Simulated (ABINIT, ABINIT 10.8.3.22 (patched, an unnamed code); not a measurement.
# AlAs (F-43m): G0W0 with ABINIT, start to end

Wanted: ground state, empty states, screening and self-energy for AlAs (F-43m).

Method: LDA and many-body steps on it, plane waves, in ABINIT 10.8.3.22 (patched build).

**What was measured.**

- Gap 3.018 eV: lowest direct gap at Gamma; earlier measurement quoted from literature, technique not stated; 300 K; bulk crystal (pure AlAs, literature value used as model input) (quoted in “Simultaneous Measurement of Mid-Infrared Refractive Indices in Thin-Film Heterostructures: Methodology and Results for GaAs/AlGaAs”, 2023, arxiv:2301.08293).

Most raw output is cut from this account.

### Step 1. Set-up

The structure is cubic, space group F-43m (No. 216). Conventional cell: a = 5.661 Å, b = 5.661 Å, c = 5.661 Å, α = 90.00°, β = 90.00°, γ = 90.00°. Al has 4 As at 2.45 Å nearest. Nearest to As lie 4 Al at 2.45 Å. Farther neighbours are not listed.

The cell and positions come from the Crystallography Open Database and are kept as given unless a step says otherwise.

### Step 2. Ground state

This step: ABINIT 10.8.3.22 (patched build); DFT, LDA, plane waves, norm-conserving pseudopotentials.

The ground-state density comes first.

run.abi reads:

```
acell 3*1.0 Angstrom
rprim 
  0.000000000000 2.830400000000 2.830400000000
  2.830400000000 0.000000000000 2.830400000000
  2.830400000000 2.830400000000 -0.000000000000
ntypat 2
znucl 13 33
natom 2
typat 1 2
xred 
  0.000000000000 0.000000000000 0.000000000000
  0.250000000000 0.250000000000 0.250000000000
pp_dirpath "pseudos"
pseudos "Al.upf, As.upf"
ecut 34
ngkpt 6 6 6
nshiftk 1
shiftk 0 0 0
kptopt 1
chksymbreak 0
nband 14
occopt 1
tolvrs 1e-10
nstep 60
prtwf 0
optforces 0
optstress 0
indata_prefix "in"
outdata_prefix "out"
tmpdata_prefix "tmp"
```

The run is started by

```sh
abinit run.abi > log
```

Wall time 15 s (1 MPI rank of Arm Neoverse V2, shared host); peak memory 0.07 GiB.

Numbers from this step:

```
total energy               : -2948.7388 eV
gap                        : 1.351 eV
k of the valence top       : 0, 0, 0
k of the conduction bottom : 0.5, 0.5, 0
least direct gap           : 1.835 eV
```

The gap is indirect, with the least direct gap 0.48 eV higher.

### Step 3. Bands along the symmetry lines

The cheap functional maps the bands first; the places of the edges decide which points the dearer methods must see.

run.abi reads:

```
acell 3*1.0 Angstrom
rprim 
  0.000000000000 2.830400000000 2.830400000000
  2.830400000000 0.000000000000 2.830400000000
  2.830400000000 2.830400000000 -0.000000000000
ntypat 2
znucl 13 33
natom 2
typat 1 2
xred 
  0.000000000000 0.000000000000 0.000000000000
  0.250000000000 0.250000000000 0.250000000000
pp_dirpath "pseudos"
pseudos "Al.upf, As.upf"
ecut 34
iscf -2
irdden 1
kptopt 0
nkpt 50
kpt 
  0.00000000 0.00000000 0.00000000
  -0.06250000 -0.06250000 0.00000000
  -0.12500000 -0.12500000 0.00000000
  -0.18750000 -0.18750000 0.00000000
  -0.25000000 -0.25000000 0.00000000
  -0.31250000 -0.31250000 0.00000000
  -0.37500000 -0.37500000 0.00000000
  -0.43750000 -0.43750000 0.00000000
  -0.50000000 -0.50000000 0.00000000
  -0.48437500 -0.48437500 0.03125000
  -0.46875000 -0.46875000 0.06250000
  -0.45312500 -0.45312500 0.09375000
  -0.43750000 -0.43750000 0.12500000
  -0.42187500 -0.42187500 0.15625000
  -0.40625000 -0.40625000 0.18750000
  -0.39062500 -0.39062500 0.21875000
  -0.37500000 -0.37500000 0.25000000
  -0.37500000 0.00000000 0.37500000
  -0.32812500 0.00000000 0.32812500
  -0.28125000 0.00000000 0.28125000
  -0.23437500 0.00000000 0.23437500
  -0.18750000 0.00000000 0.18750000
  -0.14062500 0.00000000 0.14062500
  -0.09375000 0.00000000 0.09375000
  -0.04687500 0.00000000 0.04687500
  0.00000000 0.00000000 0.00000000
  0.00000000 0.00000000 0.06250000
  0.00000000 0.00000000 0.12500000
  0.00000000 0.00000000 0.18750000
  0.00000000 0.00000000 0.25000000
  0.00000000 0.00000000 0.31250000
  0.00000000 0.00000000 0.37500000
  0.00000000 0.00000000 0.43750000
  -0.00000000 -0.00000000 0.50000000
  -0.06250000 -0.03125000 0.46875000
  -0.12500000 -0.06250000 0.43750000
  -0.18750000 -0.09375000 0.40625000
  -0.25000000 -0.12500000 0.37500000
  -0.31250000 -0.15625000 0.34375000
  -0.37500000 -0.18750000 0.31250000
  -0.43750000 -0.21875000 0.28125000
  -0.50000000 -0.25000000 0.25000000
  -0.50000000 -0.28125000 0.21875000
  -0.50000000 -0.31250000 0.18750000
  -0.50000000 -0.34375000 0.15625000
  -0.50000000 -0.37500000 0.12500000
  -0.50000000 -0.40625000 0.09375000
  -0.50000000 -0.43750000 0.06250000
  -0.50000000 -0.46875000 0.03125000
  -0.50000000 -0.50000000 0.00000000
istwfk *1
nband 16
nbdbuf 2
tolwfr 1e-08
nstep 40
prtwf 0
prtvol 0
indata_prefix "in"
outdata_prefix "out"
tmpdata_prefix "tmp"
```

The run is started by

```sh
abinit run.abi > log
```

Wall time 27 s (1 MPI rank); peak memory 0.09 GiB.

This step gave:

| Item | Value |
| --- | --- |
| gap | 1.351 eV |
| k of the valence top | 0, 0, 0 |
| k of the conduction bottom | -0.5, -0.5, 0 |
| least direct gap | 1.835 eV |

The gap is 1.351 eV, as in the run before at this level.

Electronic bands along the path, in eV, zero at the top of the highest filled band:

```csv
point,band 6,band 7,band 8,band 9,band 10,band 11,band 12,band 13
Γ,-11.92,0.00,0.00,0.00,1.83,4.26,4.26,4.26
halfway,-11.15,-3.25,-1.34,-1.34,2.51,3.68,6.79,6.79
X,-9.97,-5.44,-2.17,-2.17,1.35,2.21,10.20,10.20
halfway,-9.97,-5.36,-2.72,-2.08,1.71,2.95,9.44,9.45
U,-10.00,-5.19,-3.43,-1.80,2.16,4.90,8.12,8.20
jump to K,-10.00,-5.19,-3.43,-1.80,2.16,4.90,8.12,8.20
halfway,-11.08,-3.72,-2.01,-0.46,3.61,4.88,5.15,5.83
Γ,-11.92,0.00,0.00,0.00,1.83,4.26,4.26,4.26
halfway,-11.35,-3.42,-0.48,-0.48,2.49,4.89,4.89,6.32
L,-10.51,-5.59,-0.82,-0.82,2.01,4.66,4.66,7.60
halfway,-10.26,-5.28,-2.71,-1.54,3.59,4.17,6.63,7.57
W,-9.94,-5.10,-3.19,-2.84,4.26,5.57,5.62,6.00
halfway,-9.96,-5.29,-2.70,-2.55,2.42,3.33,8.04,8.77
X,-9.97,-5.44,-2.17,-2.17,1.35,2.21,10.20,10.20
```

### Step 4. Empty states on the mesh, 4×4×4 mesh, 90 bands

The sums over transitions need many empty states on a uniform mesh; this step solves for them.

run.abi reads:

```
acell 3*1.0 Angstrom
rprim 
  0.000000000000 2.830400000000 2.830400000000
  2.830400000000 0.000000000000 2.830400000000
  2.830400000000 2.830400000000 -0.000000000000
ntypat 2
znucl 13 33
natom 2
typat 1 2
xred 
  0.000000000000 0.000000000000 0.000000000000
  0.250000000000 0.250000000000 0.250000000000
pp_dirpath "pseudos"
pseudos "Al.upf, As.upf"
ecut 34
ngkpt 4 4 4
nshiftk 1
shiftk 0 0 0
kptopt 1
chksymbreak 0
iscf -2
irdden 1
istwfk *1
nband 90
nbdbuf 8
tolwfr 1e-09
nstep 60
prtvol 0
indata_prefix "in"
outdata_prefix "out"
tmpdata_prefix "tmp"
```

The run is started by

```sh
abinit run.abi > log
```

Elapsed: 38 s, on 1 MPI rank; peak memory 0.09 GiB.

This step gave:

```yaml
gap: 1.351 eV
k_of_the_valence_top: 0, 0, 0
k_of_the_conduction_bottom: 0.5, 0.5, 0
least_direct_gap: 1.835 eV
k_points_computed: 8
lowest_point_of_the_top_converged_band_above_the_valence_top: 70.1548 eV
```

On this mesh the gap is 1.351 eV.

### Step 5. Screening, 4×4×4 mesh, 82 bands, screening to 176.9 eV

The RPA dielectric matrix is built and inverted for each q.

This step: RPA screening on LDA, plane waves, norm-conserving pseudopotentials.

run.abi, as its differences from that of step 4:

```diff
@@ -20,10 +20,11 @@
 chksymbreak 0
-iscf -2
-irdden 1
 istwfk *1
-nband 90
-nbdbuf 8
-tolwfr 1e-09
-nstep 60
-prtvol 0
+occopt 1
+irdwfk 1
+optdriver 3
+nband 82
+ecuteps 6.5
+inclvkb 2
+awtr 1
+symchi 1
 indata_prefix "in"
```

The run is started by

```sh
abinit run.abi > log
```

It took 48 s on 1 MPI rank; peak memory 0.37 GiB.

This step gave:

- ε∞ with local fields, on this mesh, along the program's q direction: 15.67
- the same without local fields: 17.55
- plasma frequency: 23.39 eV
- plane waves in the screening matrix: 259

Local fields lower ε∞ by 11 %. On a Γ-centred mesh this coarse the value itself is usually too large, while a short band sum pulls it down.

### Step 6. Self-energy, 4×4×4 mesh, 82 bands, screening to 176.9 eV

The self-energy is evaluated for the states that the input lists, and the levels follow from it, in one-shot runs by the linearised quasiparticle equation.

This step: G0W0 on LDA, plane waves, norm-conserving pseudopotentials.

run.abi, as its differences from that of step 5:

```diff
@@ -23,8 +23,17 @@
 irdwfk 1
-optdriver 3
+optdriver 4
 nband 82
+gwcalctyp 0
+ecutsigx 34
+symsigma 1
+nkptgw 2
+kptgw 
+  0.0000000000 0.0000000000 0.0000000000
+  0.5000000000 0.5000000000 0.0000000000
+bdgw 
+  7 13
+  8 11
 ecuteps 6.5
-inclvkb 2
-awtr 1
-symchi 1
+irdscr 1
+ppmodel 1
 indata_prefix "in"
```

The run is started by

```sh
abinit run.abi > log
```

Run time: 25 s. Hardware: 1 MPI rank; peak memory 0.4 GiB.

Numbers from this step:

| Item | Value |
| --- | --- |
| G0W0 gap on the points computed | 2.311 eV |
| starting gap on the mesh | 1.351 eV |
| k of the valence top | 0, 0, 0 |
| k of the conduction bottom | 0.5, 0.5, 0 |
| Z at the valence top | 0.781 |
| Z at the conduction bottom | 0.8 |
| least direct G0W0 gap on the computed points | 2.904 eV |

The gap on the mesh goes from 1.35 eV to 2.31 eV, a correction of +0.96 eV.

Limits: finite bands, cutoff and mesh; exchange with frozen shells missing; no spin-orbit coupling; coarse k mesh. v1 is the top filled band, c1 the lowest empty one. The levels before and after the correction (eV, zero at the valence-band top of each column):

```csv
,conduction bottom,valence top
Kohn-Sham,1.35,0.00
G0W0,2.31,0.00
```

```
                       level  energy (eV)
Kohn-Sham            Γ v3-v1        0.000
Kohn-Sham               Γ c1        1.835
Kohn-Sham            Γ c2-c4        4.264
Kohn-Sham  (0.5 0.5 0) v2-v1       -2.173
Kohn-Sham     (0.5 0.5 0) c1        1.351
Kohn-Sham     (0.5 0.5 0) c2        2.213
     G0W0            Γ v3-v1        0.000
     G0W0               Γ c1        2.904
     G0W0            Γ c2-c4        5.305
     G0W0  (0.5 0.5 0) v2-v1       -2.243
     G0W0     (0.5 0.5 0) c1        2.311
     G0W0     (0.5 0.5 0) c2        3.257
```

### Step 7. Where the time went

Times are wall times on 1 MPI rank of Arm Neoverse V2, shared host, good to a factor of about two.

```
                          step  time  share  memory (GiB)
                  ground state  15 s   10 %          0.07
bands along the symmetry lines  27 s   18 %          0.09
      empty states on the mesh  38 s   24 %          0.09
                     screening  48 s   31 %          0.37
                   self-energy  25 s   16 %           0.4
```

### Step 8. Summary of results

| Item | Value |
| --- | --- |
| LDA gap | 1.35 eV, indirect |
| G0W0 gap on the mesh | 2.31 eV |
| GW settings | 4×4×4 mesh, 82 bands, screening to 176.9 eV, Godby-Needs plasmon pole |
| known limits | not at the basis limit; exchange with frozen shells missing; no spin-orbit coupling; coarse k mesh |

What this shows: G0W0 moves the gap on the mesh from 1.35 eV to 2.31 eV (+0.96 eV), with Z of 0.78 and 0.80 at the edges. Local fields lower the RPA ε∞ on this mesh from 17.55 to 15.67; a Γ-centred mesh this coarse tends to raise both, most where the direct gap is narrow, while a short band sum lowers them. Only 2 of the mesh's irreducible points were corrected, so a valley elsewhere could overtake. Against experiment, by G0W0@LDA: the direct gap of 2.90 eV lies −0.11 eV from the measured 3.018 eV (direct, 300 K, quoted 2023). An exciton line or allowed optical edge lies below the quasiparticle gap by the binding energy; a forbidden edge can push the onset above it. The calculation has static nuclei and no excitons; a measured gap holds zero-point and thermal motion, which mostly lowers it. Bands and cutoff are finite, so the gap is not at the basis limit. The miss can reach some tenths of an eV and take either sign; the mesh is an error of its own. In the G0W0 run levels were corrected at 2 k points alone, so a gap called «on the mesh» is the least over those, and an edge elsewhere would be missed. The 4×4×4 mesh is coarse for this cell, which bears on the long-range parts of exchange and screening. The norm-conserving file of at least one element keeps a d shell over frozen s and p shells of the same row. Exchange with those shells is missing from the self-energy, an error of 0.3 to 0.9 eV in cases checked, whose sign depends on which edge lies on those atoms. The many-body steps are scalar-relativistic: spin-orbit coupling is not in them.

[Paths, hosts, dates, memory and timing lines, banners, echoed tables and standing remarks are left out of the program output.]

[Logs are printed without paths, hosts, clocks, repeated set-up lines and the standing remarks that a program may print on its own settings, such as how far it seeks lower states.]

[Runs of the session that timed out or met a known fault of the program may be left out.]

[Hosts, paths, dates, database ids (printed as entryN), source tags and the programs' standing remarks are cut or masked in the printed files.]

[G0W0 gaps are taken among the corrected bands and points alone; a level outside them can change the order at an edge.]

[Where the unnamed code stands beside ABINIT at settings called matched, ABINIT's density can come from a denser mesh and the files from another edition; pairs whose starting gaps differed by over 0.03 eV were left out, so agreement reads better than it is.]
